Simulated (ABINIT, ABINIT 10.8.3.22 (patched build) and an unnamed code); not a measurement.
## Do two plane-wave codes agree on LiBH4 (F-43m)?

Aim: repeat a many-body step on LiBH4 (F-43m) in a second program.

Method: PBEsol and many-body steps on it, plane waves, in ABINIT 10.8.3.22 (patched build) and the unnamed code.

Report form: the programs' logs are mostly left out.

## Step 1: Set-up

Symmetry: F-43m, No. 216, cubic system. The conventional cell has a = 5.711 Å, b = 5.711 Å, c = 5.711 Å, α = 90.00°, β = 90.00°, γ = 90.00°. Nearest to Li lie 12 H at 2.37 Å. B has 4 H at 1.22 Å nearest. Nearest to H lie 1 B at 1.22 Å. Farther neighbours are not listed.

The cell and positions are those that the Materials Project relaxed with its own functionals (PBE, PBE+U or r2SCAN), kept fixed.

## Step 2: Empty states on the mesh, 4×4×4 mesh, 157 bands

This step: ABINIT 10.8.3.22 (patched build); DFT, PBEsol, plane waves, norm-conserving pseudopotentials.

The sums over transitions need many empty states on a uniform mesh; this step solves for them.

File run.abi:

```
acell 3*1.0 Angstrom
rprim 
  0.000000000000 2.855319000000 2.855319000000
  2.855319000000 0.000000000000 2.855319000000
  2.855319000000 2.855319000000 -0.000000000000
ntypat 3
znucl 3 5 1
natom 6
typat 1 2 3 3 3 3
xred 
  0.000000000000 0.000000000000 0.000000000000
  0.500000000000 0.500000000000 0.500000000000
  0.376786667500 0.376786667500 0.376786667500
  0.869639997500 0.376786667500 0.376786667500
  0.376786667500 0.376786667500 0.869639997500
  0.376786667500 0.869639997500 0.376786667500
pp_dirpath "pseudos"
pseudos "Li.upf, B.upf, H.upf"
ecut 34
ngkpt 4 4 4
nshiftk 1
shiftk 0 0 0
kptopt 1
chksymbreak 0
iscf -2
irdden 1
istwfk *1
nband 157
nbdbuf 14
tolwfr 1e-09
nstep 60
prtvol 0
indata_prefix "in"
outdata_prefix "out"
tmpdata_prefix "tmp"
```

Command:

```bash
> abinit run.abi > log
```

On 1 MPI rank of Arm Neoverse V2, shared host.

This step gave:

- gap: 5.992 eV
- k of the valence top: 0, 0, 0
- k of the conduction bottom: 0.5, 0, 0
- least direct gap: 6.297 eV
- k points computed: 8
- lowest point of the top converged band, above the valence top: 113.4688 eV

On this mesh the gap is 5.992 eV.

The density comes from a self-consistent run that is not shown.

## Step 3: Screening, 4×4×4 mesh, 61 bands, screening to 141.5 eV

The RPA dielectric matrix is built and inverted for each q.

This step: RPA screening on PBEsol, plane waves, norm-conserving pseudopotentials.

run.abi, as its differences from that of step 2:

```diff
@@ -24,10 +24,11 @@
 chksymbreak 0
-iscf -2
-irdden 1
 istwfk *1
-nband 157
-nbdbuf 14
-tolwfr 1e-09
-nstep 60
-prtvol 0
+occopt 1
+irdwfk 1
+optdriver 3
+nband 61
+ecuteps 5.2
+inclvkb 2
+awtr 1
+symchi 1
 indata_prefix "in"
```

Command:

```bash
> abinit run.abi > log
```

This step gave:

```yaml
eps_infinity_with_local_fields_on_this_mesh_along_the_program_s_q_direction: 2.896
the_same_without_local_fields: 3.269
plasma_frequency: 17.21 eV
plane_waves_in_the_screening_matrix: 169
```

Local fields lower ε∞ by 11 %. On a Γ-centred mesh this coarse the value itself is usually too large, while a short band sum pulls it down.

## Step 4: ABINIT, norm-conserving, Godby-Needs plasmon pole

The self-energy is evaluated for the states that the input lists, and the levels follow from it, in one-shot runs by the linearised quasiparticle equation.

This step: G0W0 on PBEsol, plane waves, norm-conserving pseudopotentials.

run.abi, as its differences from that of step 3:

```diff
@@ -27,8 +27,17 @@
 irdwfk 1
-optdriver 3
+optdriver 4
 nband 61
+gwcalctyp 0
+ecutsigx 34
+symsigma 1
+nkptgw 2
+kptgw 
+  0.0000000000 0.0000000000 0.0000000000
+  0.5000000000 0.0000000000 0.0000000000
+bdgw 
+  3 9
+  4 8
 ecuteps 5.2
-inclvkb 2
-awtr 1
-symchi 1
+irdscr 1
+ppmodel 1
 indata_prefix "in"
```

Command:

```bash
> abinit run.abi > log
```

This step gave:

```yaml
g0w0_gap_on_the_points_computed: 8.454 eV
starting_gap_on_the_mesh: 5.992 eV
k_of_the_valence_top: 0, 0, 0
k_of_the_conduction_bottom: 0.5, 0, 0
z_at_the_valence_top: 0.797
z_at_the_conduction_bottom: 0.838
least_direct_g0w0_gap_on_the_computed_points: 8.789 eV
```

The gap on the mesh goes from 5.99 eV to 8.45 eV, a correction of +2.46 eV.

## Step 5: Screening, 4×4×4 mesh, 61 bands, screening to 141.5 eV

This step: RPA screening on PBEsol, plane waves, norm-conserving pseudopotentials.

run.abi, as its differences from that of step 4:

```diff
@@ -27,17 +27,14 @@
 irdwfk 1
-optdriver 4
+optdriver 3
 nband 61
-gwcalctyp 0
-ecutsigx 34
-symsigma 1
-nkptgw 2
-kptgw 
-  0.0000000000 0.0000000000 0.0000000000
-  0.5000000000 0.0000000000 0.0000000000
-bdgw 
-  3 9
-  4 8
 ecuteps 5.2
-irdscr 1
-ppmodel 1
+inclvkb 2
+awtr 1
+symchi 1
+gwcalctyp 2
+nfreqre 16
+freqremax 40 eV
+nfreqim 8
+spmeth 1
+nomegasf 120
 indata_prefix "in"
```

Command:

```bash
> abinit run.abi > log
```

Numbers from this step:

```
ε∞ with local fields, on this mesh, along the program's q direction : 2.902
the same without local fields                                       : 3.277
plasma frequency                                                    : 17.21 eV
plane waves in the screening matrix                                 : 169
```

## Step 6: ABINIT, norm-conserving, contour deformation

This step: G0W0 on PBEsol, plane waves, norm-conserving pseudopotentials.

run.abi, as its differences from that of step 5:

```diff
@@ -27,14 +27,16 @@
 irdwfk 1
-optdriver 3
+optdriver 4
 nband 61
+gwcalctyp 2
+ecutsigx 34
+symsigma 1
+nkptgw 2
+kptgw 
+  0.0000000000 0.0000000000 0.0000000000
+  0.5000000000 0.0000000000 0.0000000000
+bdgw 
+  3 9
+  4 8
 ecuteps 5.2
-inclvkb 2
-awtr 1
-symchi 1
-gwcalctyp 2
-nfreqre 16
-freqremax 40 eV
-nfreqim 8
-spmeth 1
-nomegasf 120
+irdscr 1
 indata_prefix "in"
```

Command:

```bash
> abinit run.abi > log
```

Hardware: 1 MPI rank.

Numbers from this step:

```
G0W0 gap on the points computed              : 8.466 eV
starting gap on the mesh                     : 5.992 eV
k of the valence top                         : 0, 0, 0
k of the conduction bottom                   : 0.5, 0, 0
Z at the valence top                         : 0.79
Z at the conduction bottom                   : 0.834
least direct G0W0 gap on the computed points : 8.797 eV
```

Against G0W0 in ABINIT (4×4×4 mesh, 61 bands, screening to 141.5 eV, Godby-Needs plasmon pole), the gap moves by +0.012 eV.

## Step 7: unnamed code, norm-conserving, Godby-Needs plasmon pole

This step: unnamed code; G0W0 on PBEsol, plane waves, norm-conserving pseudopotentials.

G0W0 replaces the xc potential by the self-energy, built once from these orbitals. Only a window of levels is corrected, while the sums run over the empty bands that the input names.

File input.yaml:

```yaml
crystal:
  lattice:
    - [0.0, 2.855319, 2.855319]
    - [2.855319, 0.0, 2.855319]
    - [2.855319, 2.855319, 0.0]
  atoms:
    - { symbol: Li, position: [0.0, 0.0, 0.0] }
    - { symbol: B, position: [0.5, 0.5, 0.5] }
    - { symbol: H, position: [0.3767866675, 0.3767866675, 0.3767866675] }
    - { symbol: H, position: [0.8696399975, 0.3767866675, 0.3767866675] }
    - { symbol: H, position: [0.3767866675, 0.3767866675, 0.8696399975] }
    - { symbol: H, position: [0.3767866675, 0.8696399975, 0.3767866675] }
kpoints:
  mp_grid: { grid: [4, 4, 4] }
hamiltonian:
  xc: pbesol
  pseudopotentials: { kind: nc, accuracy: standard }
scf:
  occupations: { method: fixed }
gw:
  n_empty_bands: 56
  ecut_chi: 141.5
  qp_bands: [v2, c2]
  qp_kpoints: [[0.0, 0.0, 0.0], [0.5, 0.0, 0.0]]
  screening: { model: godby_needs }
  pair_densities: pseudo
  plasmon_pole_fit_frequency: 17.2092
basis:
  ecutwfc: 925.19
```

Command:

```bash
> dft run input.yaml --threads 1 --pin off --max-ram 1382MiB --backend cpu --events-out ev --progress --plain --runs-dir out
```

The job ended after 8.9 s (1 thread; peak memory 0.35 GiB).

Numbers from this step:

| Property | Result |
| --- | --- |
| G0W0 gap on the points computed | 8.469 eV |
| starting gap on the mesh | 5.991 eV |
| Z at the valence top | 0.7947 |
| Z at the conduction bottom | 0.8363 |
| k of the valence top | 0, 0, 0 |
| k of the conduction bottom | 0, 0, -0.5 |
| gap by the linearised equation | 8.494 eV |

Against G0W0 in ABINIT (4×4×4 mesh, 61 bands, screening to 141.5 eV, Godby-Needs plasmon pole), the gap moves by +0.015 eV.

## Step 8: unnamed code, PAW, contour deformation

This step: G0W0 on PBEsol, plane waves, PAW.

input.yaml, as its differences from that of step 7:

```diff
@@ -16,3 +16,2 @@
   xc: pbesol
-  pseudopotentials: { kind: nc, accuracy: standard }
 scf:
@@ -24,6 +23,2 @@
   qp_kpoints: [[0.0, 0.0, 0.0], [0.5, 0.0, 0.0]]
-  screening: { model: godby_needs }
-  pair_densities: pseudo
-  plasmon_pole_fit_frequency: 17.2092
-basis:
-  ecutwfc: 925.19
+  screening: { model: contour_deformation }
```

Run time: 4.8 s. Hardware: 1 thread; peak memory 0.27 GiB.

Numbers from this step:

- G0W0 gap on the points computed: 8.468 eV
- starting gap on the mesh: 5.988 eV
- Z at the valence top: 0.7905
- Z at the conduction bottom: 0.8341
- k of the valence top: 0, 0, 0
- k of the conduction bottom: 0, 0, -0.5
- gap by the linearised equation: 8.501 eV

Against G0W0 in ABINIT (4×4×4 mesh, 61 bands, screening to 141.5 eV, contour deformation), the gap moves by +0.002 eV.

## Step 9: unnamed code, norm-conserving, contour deformation

This step: G0W0 on PBEsol, plane waves, norm-conserving pseudopotentials.

input.yaml, as its differences from that of step 8:

```diff
@@ -16,2 +16,3 @@
   xc: pbesol
+  pseudopotentials: { kind: nc, accuracy: standard }
 scf:
@@ -24 +25,4 @@
   screening: { model: contour_deformation }
+  pair_densities: pseudo
+basis:
+  ecutwfc: 925.19
```

Elapsed: 9.3 s, on 1 thread; peak memory 0.29 GiB.

This step gave:

| Item | Value |
| --- | --- |
| G0W0 gap on the points computed | 8.483 eV |
| starting gap on the mesh | 5.991 eV |
| k of the valence top | 0, 0, 0 |
| k of the conduction bottom | 0, 0, -0.5 |
| gap by the linearised equation | 8.517 eV |

Against G0W0 in ABINIT (4×4×4 mesh, 61 bands, screening to 141.5 eV, contour deformation), the gap moves by +0.017 eV.

## Step 10: Side by side

Times are wall times on the hardware named with each run, good to a factor of about two.

| run | mesh | bands | screening cutoff (eV) | DFT gap (eV) | gap on the mesh (eV) | direct (eV) | ε∞ used | time |
| --- | --- | --- | --- | --- | --- | --- | --- | --- |
| ABINIT, norm-conserving, Godby-Needs plasmon pole | 4×4×4 | 61 | 141.5 | 5.992 | 8.454 | 8.789 | 2.90 | - |
| ABINIT, norm-conserving, contour deformation | 4×4×4 | 61 | 141.5 | 5.992 | 8.466 | 8.797 | 2.90 | - |
| unnamed code, norm-conserving, Godby-Needs plasmon pole | 4×4×4 | 61 | 141.5 | 5.991 | 8.469 | - | 2.90 | 8.9 s |
| unnamed code, PAW, contour deformation | 4×4×4 | 61 | 141.5 | 5.988 | 8.468 | - | 2.90 | 4.8 s |
| unnamed code, norm-conserving, contour deformation | 4×4×4 | 61 | 141.5 | 5.991 | 8.483 | - | 2.90 | 9.3 s |

## Step 11: What came out

```json
{
  "ABINIT, norm-conserving, Godby-Needs plasmon pole": "8.454 eV",
  "ABINIT, norm-conserving, contour deformation": "8.466 eV",
  "unnamed code, norm-conserving, Godby-Needs plasmon pole": "8.469 eV",
  "unnamed code, PAW, contour deformation": "8.468 eV",
  "unnamed code, norm-conserving, contour deformation": "8.483 eV",
  "known limits": "not at the basis limit; coarse k mesh"
}
```

What this shows: unnamed code, norm-conserving, Godby-Needs plasmon pole lies +0.015 eV from ABINIT, norm-conserving, Godby-Needs plasmon pole; the starts differ by −0.001 eV and the shifts by +0.016 eV. The unnamed code solves the quasiparticle equation for its root while ABINIT linearises it; linearised, the unnamed code gives 8.494 eV, +0.040 eV from ABINIT. The unnamed code, PAW, contour deformation lies +0.002 eV from ABINIT, norm-conserving, contour deformation; the starts differ by −0.004 eV and the shifts by +0.007 eV. The unnamed code solves the quasiparticle equation for its root while ABINIT linearises it; linearised, the unnamed code gives 8.501 eV, +0.035 eV from ABINIT. The unnamed code, norm-conserving, contour deformation lies +0.017 eV from ABINIT, norm-conserving, contour deformation; the starts differ by −0.001 eV and the shifts by +0.018 eV. The unnamed code solves the quasiparticle equation for its root while ABINIT linearises it; linearised, the unnamed code gives 8.517 eV, +0.051 eV from ABINIT. Rows with PAW differ in potentials and in the treatment of core-valence exchange; only pairs with norm-conserving files and the same frequency model test the programs themselves. The unnamed code builds its density on the GW mesh itself and its time holds the whole chain; ABINIT read a density from a denser mesh. Bands and cutoff are finite, so the gap is not at the basis limit. The miss can reach some tenths of an eV and take either sign; the mesh is an error of its own. In the G0W0 runs levels were corrected at 2 k points alone, so a gap called «on the mesh» is the least over those, and an edge elsewhere would be missed. The 4×4×4 mesh is coarse for this cell (its supercell is 16 Å along the shortest edge). The RPA ε∞ on it, from the PBEsol start, is 2.90; such meshes misread the long-range screening, most where the gap is narrow.

[Paths, hosts, dates, memory and timing lines, banners, echoed tables and standing remarks are left out of the program output.]

[Logs are printed without paths, hosts, clocks, repeated set-up lines and the standing remarks that a program may print on its own settings, such as how far it seeks lower states.]

[Runs of the session that timed out or met a known fault of the program may be left out.]

[Hosts, paths, dates, database ids (printed as entryN), source tags and the programs' standing remarks are cut or masked in the printed files.]

[G0W0 gaps are taken among the corrected bands and points alone; a level outside them can change the order at an edge.]

[Where the unnamed code stands beside ABINIT at settings called matched, ABINIT's density can come from a denser mesh and the files from another edition; pairs whose starting gaps differed by over 0.03 eV were left out, so agreement reads better than it is.]
